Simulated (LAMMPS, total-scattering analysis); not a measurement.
**A molecular-dynamics model of 65SiO2-35SnO2 (mol %) and its diffraction**

The run below follows 65SiO2-35SnO2 (mol %) down in temperature and asks what total scattering would show at each stop.

Method: classical molecular dynamics (LAMMPS) with the Morse and Coulomb pair potential with partial charges (Pedone, Malavasi, Menziani, Cormack and Segre, J. Phys. Chem. B 110, 11780 (2006)). Composition: Si 21.5, Sn 11.8, O 66.7 atom %; 999 atoms.

## The run

The step of 2 fs has to resolve the fastest vibration, that of the lightest atoms and stiffest bonds. The random start is relaxed with capped moves and melted at fixed volume, so that it is forgotten as far as a few ps allow. The hottest part of the cooling also runs at fixed volume, because an open network can foam at zero pressure; below that the barostat finds the density. Long-range Coulomb forces go by PPPM, as in the potential's fit.

in.lmp:

```
# melt and quench of 65SiO2-35SnO2 (mol %)
units metal
atom_style charge
boundary p p p
region box block 0 24.3365 0 24.3365 0 24.3365
create_box 3 box
mass 1 28.0850   # Si
mass 2 118.7100   # Sn
mass 3 15.9990   # O
create_atoms 1 random 215 2452 NULL overlap 1.5 maxtry 2000
create_atoms 2 random 118 2459 NULL overlap 1.5 maxtry 2000
create_atoms 3 random 666 2466 NULL overlap 1.5 maxtry 2000
pair_style hybrid/overlay pedone 5.5 coul/long 8.0
pair_coeff * * coul/long
pair_coeff 1 3 pedone 0.340554 2.006700 2.100000 1   # Si-O
pair_coeff 2 3 pedone 0.079400 2.156770 2.633076 3   # Sn-O
pair_coeff 3 3 pedone 0.042395 1.379316 3.618701 22   # O-O
set type 1 charge 2.4
set type 2 charge 2.4
set type 3 charge -1.2
kspace_style pppm 1.0e-4
neigh_modify delay 0 every 1 check yes
thermo_style custom step time temp pe press density
thermo_modify norm yes
timestep 0.002
thermo 100
minimize 1e-4 1e-4 200 2000
reset_timestep 0
velocity all create 4000 2453 mom yes dist gaussian
fix lim all nve/limit 0.05
fix lan all langevin 4000 4000 0.2 2454 zero yes
thermo 500
run 1000 post no
unfix lim
unfix lan
thermo 1333
fix md all nvt temp 4000 4000 0.2
run 4000 post no
unfix md
thermo 2250
fix md all nvt temp 4000 2200 0.2
run 4500 post no
unfix md
thermo 100
fix md all npt temp 2200 2000 0.2 iso 0 0 2
run 500 post no
unfix md
thermo 1250
fix md all npt temp 2000 2000 0.2 iso 0 0 2
run 2500 post no
unfix md
print "== production at 2000 K"
dump d all custom 200 s0.traj id type xu yu zu
dump_modify d sort id format float %.3f
thermo 100
fix md all npt temp 2000 2000 0.2 iso 0 0 2
run 4000 post no
unfix md
undump d
[... 1 more blocks of the same form, at 1500 K ...]
thermo 600
fix md all npt temp 1500 300 0.2 iso 0 0 2
run 3000 post no
unfix md
thermo 1250
fix md all npt temp 300 300 0.2 iso 0 0 2
run 2500 post no
unfix md
print "== production at 300 K"
dump d all custom 200 s2.traj id type xu yu zu
dump_modify d sort id format float %.3f
thermo 100
fix md all npt temp 300 300 0.2 iso 0 0 2
run 4000 post no
unfix md
undump d
```

```console
$ lmp -in in.lmp -log none -nocite
```

```text
[a thinned log: between the lines shown up to 5 are left out unmarked, longer gaps are marked]
LAMMPS (22 Jul 2025 - Update 4)
Created orthogonal box = (0 0 0) to (24.3365 24.3365 24.3365)
Created 215 atoms
Created 118 atoms
Created 666 atoms
PPPM initialization ...
  G vector (1/distance) = 0.37218287
  grid = 24 24 24
  estimated relative force accuracy = 0.00010705267
   Step          Time           Temp          PotEng         Press         Density
         0   0              0             -0.46612205     685135.61      3.536981
       100   0.2            0             -16.491056     -13657.251      3.536981
       122   0.244          0             -16.54366      -14289.893      3.536981
Loop time of 0.773844 s on 1 MPI rank(s) for 122 steps with 999 atoms
  Force two-norm initial, final = 1121.5947 8.8795415
[... 8 lines left out ...]
      1333   2.666          3063.6601     -16.258545      11247.335      3.536981
[... 8 lines left out ...]
      9500   19             2241.9169     -16.401254      3175.2089      3.536981
[... 14 lines left out ...]
== production at 2000 K (one thermo line in eight is kept)
     13300   26.6           1982.3396     -16.460584     -684.93851      3.5276731
[... 8 lines left out ...]
     17000   34             1866.4243     -16.484074      1267.7026      3.5296747
[... 8 lines left out ...]
     20250   40.5           1515.1822     -16.540901      5754.5175      3.5699401
== production at 1500 K (one thermo line in eight is kept)
[... 6 lines left out ...]
     24200   48.4           1455.5496     -16.549144     -5528.971       3.608929
[... 8 lines left out ...]
     27250   54.5           368.2438      -16.709631     -1339.5321      3.6577691
     29750   59.5           294.49515     -16.716366      1904.7193      3.6730075
Loop time of 14.1549 s on 1 MPI rank(s) for 2500 steps with 999 atoms
== production at 300 K (one thermo line in eight is kept)
   Step          Time           Temp          PotEng         Press         Density
     29750   59.5           294.49515     -16.716366      1904.6132      3.6730075
     30500   61             293.80759     -16.716717      2501.4939      3.6726393
     31300   62.6           311.79324     -16.716126     -685.59609      3.6671183
     32100   64.2           307.16612     -16.717273     -229.5753       3.6704191
     32900   65.8           287.50333     -16.716976     -1907.0397      3.6701026
     33700   67.4           299.49247     -16.717671     -1012.2071      3.6679473
Loop time of 22.7802 s on 1 MPI rank(s) for 4000 steps with 999 atoms
```

Time and hardware: 3.1 min on 1 thread of Arm Neoverse V1, on a shared host, peak memory 0.1 GiB.

## Analysis

The totals are in Faber–Ziman form. Below 4 Å⁻¹ the partials are summed on the cell's own reciprocal vectors (from 0.26 Å⁻¹) and folded with a Gaussian of σ = 0.07 Å⁻¹; above it they are transforms of g(r) out to 12.1 Å, tapered over the last 40 %. X-rays take neutral-atom form factors, neutrons coherent lengths (Si 4.15071, Sn 6.2239, O 5.8037 fm). G(r) = 4πrρ₀[g(r) − 1] carries the resolution of a Lorch-windowed transform up to 18 Å⁻¹. The patterns are simulated, not measured. The potential has fixed partial charges and no three-body term, so angles and changes of cation coordination with composition are its weak points, and some glasses come out too dense. Each stop is averaged over 20 frames.

| T (K) | state | density (g/cm³) | first clear X-ray maximum (Å⁻¹) | its height (X-ray) | first clear neutron maximum (Å⁻¹) | its height (neutron) | Si–O (Å) | O around Si | Sn–O (Å) | O on one former (%) | held | D over the elements, rough (10⁻⁹ m²/s) |
| --- | --- | --- | --- | --- | --- | --- | --- | --- | --- | --- | --- | --- |
| 2000 | viscous | 3.537 | 1.90 | 1.48 | 1.75 | 1.02 | 1.60 | 3.95 | 1.97 | 51.8 | pressure | 0.083 to 0.12 |
| 1500 | rigid | 3.580 | 1.90 | 1.51 | 1.73 | 1.03 | 1.59 | 3.97 | 1.98 | 51.1 | pressure | - |
| 300 | rigid | 3.671 | 1.91 | 1.55 | 1.75 | 1.04 | 1.60 | 4.00 | 1.96 | 50.5 | pressure | - |

X-ray S(Q):

```csv
Q (Å⁻¹),2000 K,1500 K,300 K
0.8,-0.24,-0.23,-0.22
1.1,-0.15,-0.11,-0.13
1.4,0.31,0.31,0.29
1.7,1.18,1.20,1.19
2.0,1.34,1.30,1.40
2.3,0.96,0.93,0.90
2.6,0.48,0.50,0.53
2.9,0.37,0.36,0.26
3.2,0.72,0.70,1.01
3.5,1.11,1.08,1.17
3.8,1.29,1.47,1.31
4.1,1.39,1.40,1.41
4.4,1.22,1.22,1.28
4.7,0.97,0.97,1.00
5.0,0.84,0.83,0.78
5.3,0.89,0.89,0.84
5.6,0.98,1.00,0.99
5.9,1.03,1.00,1.05
6.2,0.99,0.98,0.97
6.5,0.95,0.96,0.98
6.8,0.96,0.97,0.94
7.1,1.02,1.01,1.01
7.4,1.05,1.06,1.07
7.7,1.05,1.05,1.06
8.0,1.01,1.01,1.03
8.3,0.97,0.96,0.96
8.6,0.97,0.96,0.94
8.9,0.97,0.98,0.96
```

At 300 K the maxima of S(Q), Q in Å⁻¹ (height), are X-ray: 1.91 (1.55), 3.93 (1.52), 5.82 (1.06), 7.43 (1.07); neutron: 1.75 (1.04), 2.85 (1.06), 3.12 (1.06), 3.56 (1.05). Its shells:

```csv
pair,first peak (Å),g there,first minimum (Å),g there,neighbours,X-ray weight (f = Z),neutron weight
Si–O,1.60,18.4,2.06,0.01,"4.0 O per Si, 1.3 Si per O",0.16,0.23
Sn–O,1.96,9.3,2.76,0.14,"5.2 O per Sn, 0.9 Sn per O",0.31,0.19
O–O,2.62,4.1,3.64,0.68,9.3,0.14,0.50
Si–Si,3.13,5.0,3.48,0.09,2.5,0.04,0.03
Si–Sn,3.46,4.8,3.92,0.39,"2.2 Sn per Si, 4.0 Si per Sn",0.18,0.04
Sn–Sn,3.72,3.0,4.26,0.38,2.8,0.17,0.02
```

Bonded neighbours (only these pairs count: cutoffs Si–O 2.06 Å, Sn–O 2.76 Å): Si: 4 100 %; Sn: 4 14 %, 5 54 %, 6 31 %, 7 0.8 %; O: 2 79 %, 3 21 %. Bridging oxygens per network former of four or fewer bonds: Si: Q0 1.6 %, Q1 18 %, Q2 30 %, Q3 36 %, Q4 14 %. Oxygen by network formers bound (Si, B, P, Ge and Al count): none 10 %, one 50 %, two 39 %, three or more 0.5 %. O–Si–O peak at 110°, Si–O–Si peak at 148° and O–Sn–O peak at 92°. These counts come from 4 frames.

The tapered transform alone would put 1.51 at the X-ray maximum of 1.91 Å⁻¹, where the reciprocal vectors give 1.55; the two routes agree.

**Reading.** From 2000 to 300 K the sample goes from a slowly flowing liquid to rigid on the time of the run, and the density goes from 3.537 to 3.671 g/cm³. The first Si–O shell holds 4.0 O at 1.60 Å, and g falls to nearly zero behind it. The first Sn–O shell holds 5.2 O at 1.96 Å. Anions around each cation, with the position of the first peak: Sn 5.2 (Sn–O 1.96 Å, to 2.76 Å) and Si 4.0 (Si–O 1.60 Å, to 2.06 Å). The weights that differ most between the probes (X-ray, neutron): O–O 0.14 and 0.50, Sn–Sn 0.17 and 0.02 and Si–Sn 0.18 and 0.04. At 2.85 Å⁻¹ neutrons show a peak (1.06) where X-rays give 0.27: term by term, w(S − 1) with f = Z as a rough X-ray weight: O–O +0.75 against +0.21, Sn–Sn -0.03 against -0.29 and Si–O -0.61 against -0.42 (neutron against X-ray). The first neutron maximum, at 1.75 Å⁻¹, has Q r₁ = 2.8, far below the 7.7 of dense packing: it marks order on a period of 3.6 Å, between structural units. The quench is many orders of magnitude faster than melt spinning, so the glass is little relaxed.

[Logs are printed without paths, hosts, clocks, repeated set-up lines and the standing remarks that a program may print on its own settings, such as how far it seeks lower states.]
